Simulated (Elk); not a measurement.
# GaP: what the settings do to the optical spectrum, part 2 of 2

Aim: to see which settings the spectrum of GaP depends on, and what each costs.

Elk 11.2.3 (patched build); DFT, PBE, all-electron APW+lo, Dirac cores, scalar-relativistic bands, independent-particle optical response without local fields.

So far. Step 9 (Scissors of 2 eV): ε∞ goes from 10.9 to 7.78 and the main peak goes from 4.42 to 6.42 eV, at about the same cost with the bands' step included (this step alone took 1.4 s, against 1.4 s).

## (10) Scissors of 3 eV

The input, elk.in:

```
tasks
  121

optcomp
  1 1

xctype
  20

nempty
  12

lorbcnd
  .true.

rgkmax
  7.0

swidth
  0.0055124

wplot
  400 100 0
  0.0 0.51449

scissor
  0.110248

sppath
  './'

avec
  0.000000000000 5.149976121136 5.149976121136
  5.149976121136 0.000000000000 5.149976121136
  5.149976121136 5.149976121136 0.000000000000

atoms
  2
  'Ga.in'
  1
  0.000000000000 0.000000000000 0.000000000000   0.000 0.000 0.000
  'P.in'
  1
  0.750000000000 0.750000000000 0.750000000000   0.000 0.000 0.000

ngridk
  11 11 11
```

On the command line:

```console
$ OMP_NUM_THREADS=4 elk
```

The program printed:

```text
┌─────────────────────────────────┐
│ Elk code version 11.2.3 started │
└─────────────────────────────────┘

Info(readinput): the functional depends on the density's gradient
 muffin-tin radial points multiplied by    2.00000
 (not where nrmtscf is given)

┌────────────────────┐
│ Current task : 121 │
└────────────────────┘
Info(checkmt): changed muffin-tin radius of species 1 (Ga) from   2.4000 to   2.3009
Info(checkmt): changed muffin-tin radius of species 2 (P) from   2.2000 to   2.1091

Info(dielectric):
 dielectric tensor written to EPSILON_ij.OUT
 optical conductivity written to SIGMA_ij.OUT
 for components
  i = 1, j = 1

┌──────────────────┐
│ Elk code stopped │
└──────────────────┘
```

Elapsed: 1.4 s, on 4 threads of Intel Xeon Platinum 8488C (Sapphire Rapids), shared host; peak memory 0.04 GiB; 5.4 s of CPU time.

This step gave:

* electronic dielectric constant ε∞, mean over x, y and z (by symmetry where fewer were run): 6.881
* main peak of Im epsilon, first axis: 7.423 eV

The Im ε has structure finer than the step of the table below, so its rows give means over 0.5 eV, whole bins alone (the curve runs from 0 to 14.0 eV). Peaks (eV: height): base run 4.41: 30.8, 5.25: 19.8; scissors of 3 eV 7.42: 30.9, 8.26: 19.8.

The runs together. Table of Im ε by photon energy; means over each step:

```tsv
photon energy (eV)	base run	scissors of 3 eV
0.5	0.100	0.0162
1.0	0.240	0.0334
1.5	0.628	0.0530
2.0	1.45	0.0766
2.5	5.09	0.107
3.0	9.58	0.149
3.5	11.8	0.213
4.0	17.2	0.328
4.5	23.6	0.699
5.0	15.1	1.50
5.5	14.6	5.14
6.0	8.46	9.62
6.5	6.27	11.8
7.0	5.24	17.2
7.5	3.75	23.6
8.0	2.90	15.1
8.5	2.45	14.6
9.0	1.94	8.48
9.5	1.97	6.28
10.0	1.35	5.26
10.5	1.23	3.77
11.0	0.957	2.91
11.5	0.759	2.46
12.0	0.702	1.95
12.5	0.517	1.98
13.0	0.502	1.36
13.5	0.393	1.23
```

ε∞ goes from 10.9 to 6.88 and the main peak goes from 4.42 to 7.42 eV, at about the same cost with the bands' step included (this step alone took 1.4 s, against 1.4 s).

## (11) RPA with local fields

The induced potential is part of this response.

This step: DFT, PBE, all-electron APW+lo, Dirac cores, scalar-relativistic bands, RPA, optical limit (Elk 11.2.3 (patched build)).

Changes to elk.in since step 10:

```diff
@@ -1,3 +1,9 @@
 tasks
-  121
+  320
+
+fxctype
+  1
+
+gmaxrf
+  2.0
 
@@ -25,5 +31,2 @@
 
-scissor
-  0.110248
-
 sppath
```

On the command line:

```console
$ OMP_NUM_THREADS=4 elk
```

The program printed:

```text
┌─────────────────────────────────┐
│ Elk code version 11.2.3 started │
└─────────────────────────────────┘

Info(readinput): the functional depends on the density's gradient
 muffin-tin radial points multiplied by    2.00000
 (not where nrmtscf is given)

┌────────────────────┐
│ Current task : 320 │
└────────────────────┘
Info(checkmt): changed muffin-tin radius of species 1 (Ga) from   2.4000 to   2.3009
Info(checkmt): changed muffin-tin radius of species 2 (P) from   2.2000 to   2.1091

Info(tddftlr):
 Dielectric tensor written to EPSILON_TDDFT_ij.OUT
 Inverse written to EPSINV_TDDFT_ij.OUT
 Macroscopic part written to EPSM_TDDFT_ij.OUT
 for components
  i = 1, j = 1

 Faraday angle parameters Δδ and Δβ written to FARADAY.OUT
 MOKE Kerr angle written to KERR_TDDFT.OUT
 Magnetic linear dichroism (MLD) spectrum written to MLD.OUT

 Note that the q-vector is zero and therefore the head of the
 tensor is a 3 × 3 matrix and the wings are 3 × ngrf matrices

┌──────────────────┐
│ Elk code stopped │
└──────────────────┘
```

The job ended after 95 s (4 threads; peak memory 0.07 GiB; 6 min of CPU time).

Numbers from this step:

| Item | Value |
| --- | --- |
| electronic dielectric constant ε∞, mean over x, y and z (by symmetry where fewer were run) | 9.999 |
| main peak of Im epsilon, first axis | 4.452 eV |

The runs together. Im ε against photon energy; read off at these points:

```tsv
photon energy (eV)	base run	RPA with local fields
0.00	0	-
0.50	0.0989	0.0910
1.00	0.234	0.217
1.50	0.552	0.524
2.00	1.28	1.23
2.50	5.03	4.84
2.84	11.5	11.1
3.00	8.30	7.98
3.50	11.3	10.2
4.00	15.2	12.6
4.41	30.8	26.0
4.50	27.7	25.6
5.00	14.4	11.6
5.25	19.8	16.9
5.28	19.6	17.1
5.50	14.0	13.4
6.00	7.87	7.82
6.50	6.39	5.57
7.00	5.01	4.83
7.50	3.53	3.59
8.00	2.82	2.66
8.50	2.29	2.25
9.00	1.80	1.83
9.50	2.07	2.07
10.00	1.36	1.61
10.50	1.30	1.35
11.00	0.972	1.30
11.50	0.778	0.834
12.00	0.696	0.827
12.50	0.504	0.607
13.00	0.527	0.637
13.50	0.367	0.479
```

ε∞ goes from 10.9 to 10.00 and the main peak goes from 4.42 to 4.45 eV, at 7.0 times the base run's time with the bands' step included (this step alone took 95 s, against 1.4 s).

## (12) RPA with local fields with scissors of 0.5 eV

Local fields let the induced charge screen the field inside the cell, which as a rule lowers ε, most along directions where the density is uneven.

Changes to elk.in since step 11:

```diff
@@ -31,2 +31,5 @@
 
+scissor
+  0.018375
+
 sppath
```

On the command line:

```console
$ OMP_NUM_THREADS=4 elk
```

The program printed:

```text
┌─────────────────────────────────┐
│ Elk code version 11.2.3 started │
└─────────────────────────────────┘

Info(readinput): the functional depends on the density's gradient
 muffin-tin radial points multiplied by    2.00000
 (not where nrmtscf is given)

┌────────────────────┐
│ Current task : 320 │
└────────────────────┘
Info(checkmt): changed muffin-tin radius of species 1 (Ga) from   2.4000 to   2.3009
Info(checkmt): changed muffin-tin radius of species 2 (P) from   2.2000 to   2.1091

Info(tddftlr):
 Dielectric tensor written to EPSILON_TDDFT_ij.OUT
 Inverse written to EPSINV_TDDFT_ij.OUT
 Macroscopic part written to EPSM_TDDFT_ij.OUT
 for components
  i = 1, j = 1

 Faraday angle parameters Δδ and Δβ written to FARADAY.OUT
 MOKE Kerr angle written to KERR_TDDFT.OUT
 Magnetic linear dichroism (MLD) spectrum written to MLD.OUT

 Note that the q-vector is zero and therefore the head of the
 tensor is a 3 × 3 matrix and the wings are 3 × ngrf matrices

┌──────────────────┐
│ Elk code stopped │
└──────────────────┘
```

Wall time 95 s (4 threads); peak memory 0.06 GiB.

This step gave:

```
electronic dielectric constant ε∞, mean over x, y and z (by symmetry where fewer were run) : 9.076
main peak of Im epsilon, first axis                                                        : 4.954 eV
```

The runs together. Im ε against photon energy; read off at these points:

```tsv
photon energy (eV)	base run	RPA with local fields with scissors of 0.5 eV
0.00	0	-
0.50	0.0989	0.0597
1.00	0.234	0.133
1.50	0.552	0.248
2.00	1.28	0.548
2.50	5.03	1.25
2.84	11.5	2.75
3.00	8.30	4.86
3.50	11.3	7.98
4.00	15.2	10.3
4.41	30.8	12.6
4.50	27.7	12.6
5.00	14.4	25.7
5.25	19.8	11.3
5.50	14.0	11.7
5.77	11.4	17.1
6.00	7.87	13.4
6.50	6.39	7.86
7.00	5.01	5.60
7.50	3.53	4.87
8.00	2.82	3.62
8.50	2.29	2.67
9.00	1.80	2.27
9.50	2.07	1.84
10.00	1.36	2.08
10.50	1.30	1.63
11.00	0.972	1.37
11.50	0.778	1.32
12.00	0.696	0.842
12.50	0.504	0.836
13.00	0.527	0.615
13.50	0.367	0.645
```

ε∞ goes from 10.9 to 9.08 and the main peak goes from 4.42 to 4.95 eV, at 7.1 times the base run's time with the bands' step included (this step alone took 95 s, against 1.4 s). Kernel and scissors change together here, so their effects are mixed.

## (13) RPA with local fields with scissors of 1 eV

Changes to elk.in since step 12:

```diff
@@ -32,3 +32,3 @@
 scissor
-  0.018375
+  0.036749
```

On the command line:

```console
$ OMP_NUM_THREADS=4 elk
```

The program printed:

```text
┌─────────────────────────────────┐
│ Elk code version 11.2.3 started │
└─────────────────────────────────┘

Info(readinput): the functional depends on the density's gradient
 muffin-tin radial points multiplied by    2.00000
 (not where nrmtscf is given)

┌────────────────────┐
│ Current task : 320 │
└────────────────────┘
Info(checkmt): changed muffin-tin radius of species 1 (Ga) from   2.4000 to   2.3009
Info(checkmt): changed muffin-tin radius of species 2 (P) from   2.2000 to   2.1091

Info(tddftlr):
 Dielectric tensor written to EPSILON_TDDFT_ij.OUT
 Inverse written to EPSINV_TDDFT_ij.OUT
 Macroscopic part written to EPSM_TDDFT_ij.OUT
 for components
  i = 1, j = 1

 Faraday angle parameters Δδ and Δβ written to FARADAY.OUT
 MOKE Kerr angle written to KERR_TDDFT.OUT
 Magnetic linear dichroism (MLD) spectrum written to MLD.OUT

 Note that the q-vector is zero and therefore the head of the
 tensor is a 3 × 3 matrix and the wings are 3 × ngrf matrices

┌──────────────────┐
│ Elk code stopped │
└──────────────────┘
```

Wall time 1.8 min (4 threads); peak memory 0.06 GiB; 6.6 min of CPU time.

This step gave:

```
electronic dielectric constant ε∞, mean over x, y and z (by symmetry where fewer were run) : 8.340
main peak of Im epsilon, first axis                                                        : 5.453 eV
```

The runs together. Table of Im ε by photon energy; read off at these points:

```tsv
photon energy (eV)	base run	RPA with local fields with scissors of 1 eV
0.000	0	-
0.250	0.0477	0.0206
0.500	0.0989	0.0420
0.750	0.158	0.0650
1.000	0.234	0.0907
1.250	0.344	0.121
1.500	0.552	0.157
1.750	1.24	0.203
2.000	1.28	0.266
2.250	2.02	0.365
2.500	5.03	0.563
2.750	10.2	1.25
2.835	11.6	1.48
3.000	8.30	1.26
3.250	10.1	1.95
3.500	11.3	4.89
3.750	14.5	9.71
4.000	15.2	8.02
4.250	25.2	9.45
4.410	30.8	9.76
4.500	27.7	10.3
4.750	12.8	12.9
5.000	14.4	12.6
5.250	19.8	20.2
5.460	14.8	27.0
5.500	14.0	25.8
5.750	11.4	11.4
6.000	7.87	11.7
6.250	6.27	16.9
6.300	6.29	17.3
6.500	6.39	13.4
6.750	5.91	10.1
7.000	5.01	7.89
7.250	4.90	5.69
7.500	3.53	5.62
7.750	3.06	5.53
8.000	2.82	4.90
8.250	3.04	5.08
8.500	2.29	3.64
8.750	2.31	3.22
9.000	1.80	2.69
9.250	1.90	2.96
9.500	2.07	2.29
9.750	1.65	2.25
10.000	1.36	1.86
10.250	1.15	1.80
10.500	1.30	2.10
10.750	1.15	2.00
11.000	0.972	1.64
11.250	0.691	1.29
11.500	0.778	1.38
11.750	0.782	1.36
12.000	0.696	1.33
12.250	0.624	0.905
12.500	0.504	0.850
12.750	0.481	0.954
13.000	0.527	0.845
13.250	0.455	0.833
13.500	0.367	0.622
13.750	0.392	0.581
```

ε∞ goes from 10.9 to 8.34 and the main peak goes from 4.42 to 5.45 eV, at 7.7 times the base run's time with the bands' step included (this step alone took 1.8 min, against 1.4 s). Kernel and scissors change together here, so their effects are mixed.

## (14) The ladder

Times include the step that made the bands; memory is that of the last step alone.

Times are for 4 threads of Intel Xeon Platinum 8488C (Sapphire Rapids), shared host. The series side by side:

```tsv
no.	run	electronic dielectric constant ε∞, mean over x, y and z (by symmetry where fewer were run)	main peak of Im epsilon, first axis (eV)	time	memory (GiB)
1	independent particles	10.90	4.424	16 s	0.04
2	scissors of 0.25 eV	10.35	4.675	16 s	0.04
3	scissors of 0.5 eV	9.857	4.924	16 s	0.04
4	scissors of 0.75 eV	9.420	5.173	16 s	0.04
5	scissors of 1 eV	9.027	5.423	16 s	0.04
6	scissors of 1.5 eV	8.348	5.923	16 s	0.04
7	scissors of 2 eV	7.780	6.425	16 s	0.04
8	scissors of 3 eV	6.881	7.423	16 s	0.04
9	RPA with local fields	9.999	4.452	1.8 min	0.07
10	RPA with local fields with scissors of 0.5 eV	9.076	4.954	1.8 min	0.06
11	RPA with local fields with scissors of 1 eV	8.340	5.453	2 min	0.06
```

## (15) Summary of results

* electronic dielectric constant ε∞, mean over x, y and z (by symmetry where fewer were run) (independent particles): 10.9
* main peak of Im epsilon, first axis: 4.42 eV

In words: ε∞ moves most in “scissors of 3 eV” (-37 %), “scissors of 2 eV” (-29 %) and “RPA with local fields with scissors of 1 eV” (-23 %). On the mesh the gap is 1.61 eV and the least direct gap 1.82 eV, so on this mesh the band edges lie at different points. Across the runs of step 14 the electronic dielectric constant ε∞, mean over x, y and z (by symmetry where fewer were run) runs from 6.88 (scissors of 3 eV) to 10.9 (independent particles), while the wall time spans a factor of 7.7. In the base spectrum excitons and phonon-assisted transitions are missing, and so are local fields; PBE gaps are as a rule too small, which pulls the onset down and ε∞ up. The sum runs over mesh points, so small or evenly spaced maxima can still be ripples of the mesh.

[Machine, clock and banner lines and Python warnings are left out of the logs.]

[Logs are printed without paths, hosts, clocks, repeated set-up lines and the standing remarks that a program may print on its own settings, such as how far it seeks lower states.]

[Hosts, paths, dates, database ids (printed as entryN), source tags and the programs' standing remarks are cut or masked in the printed files.]
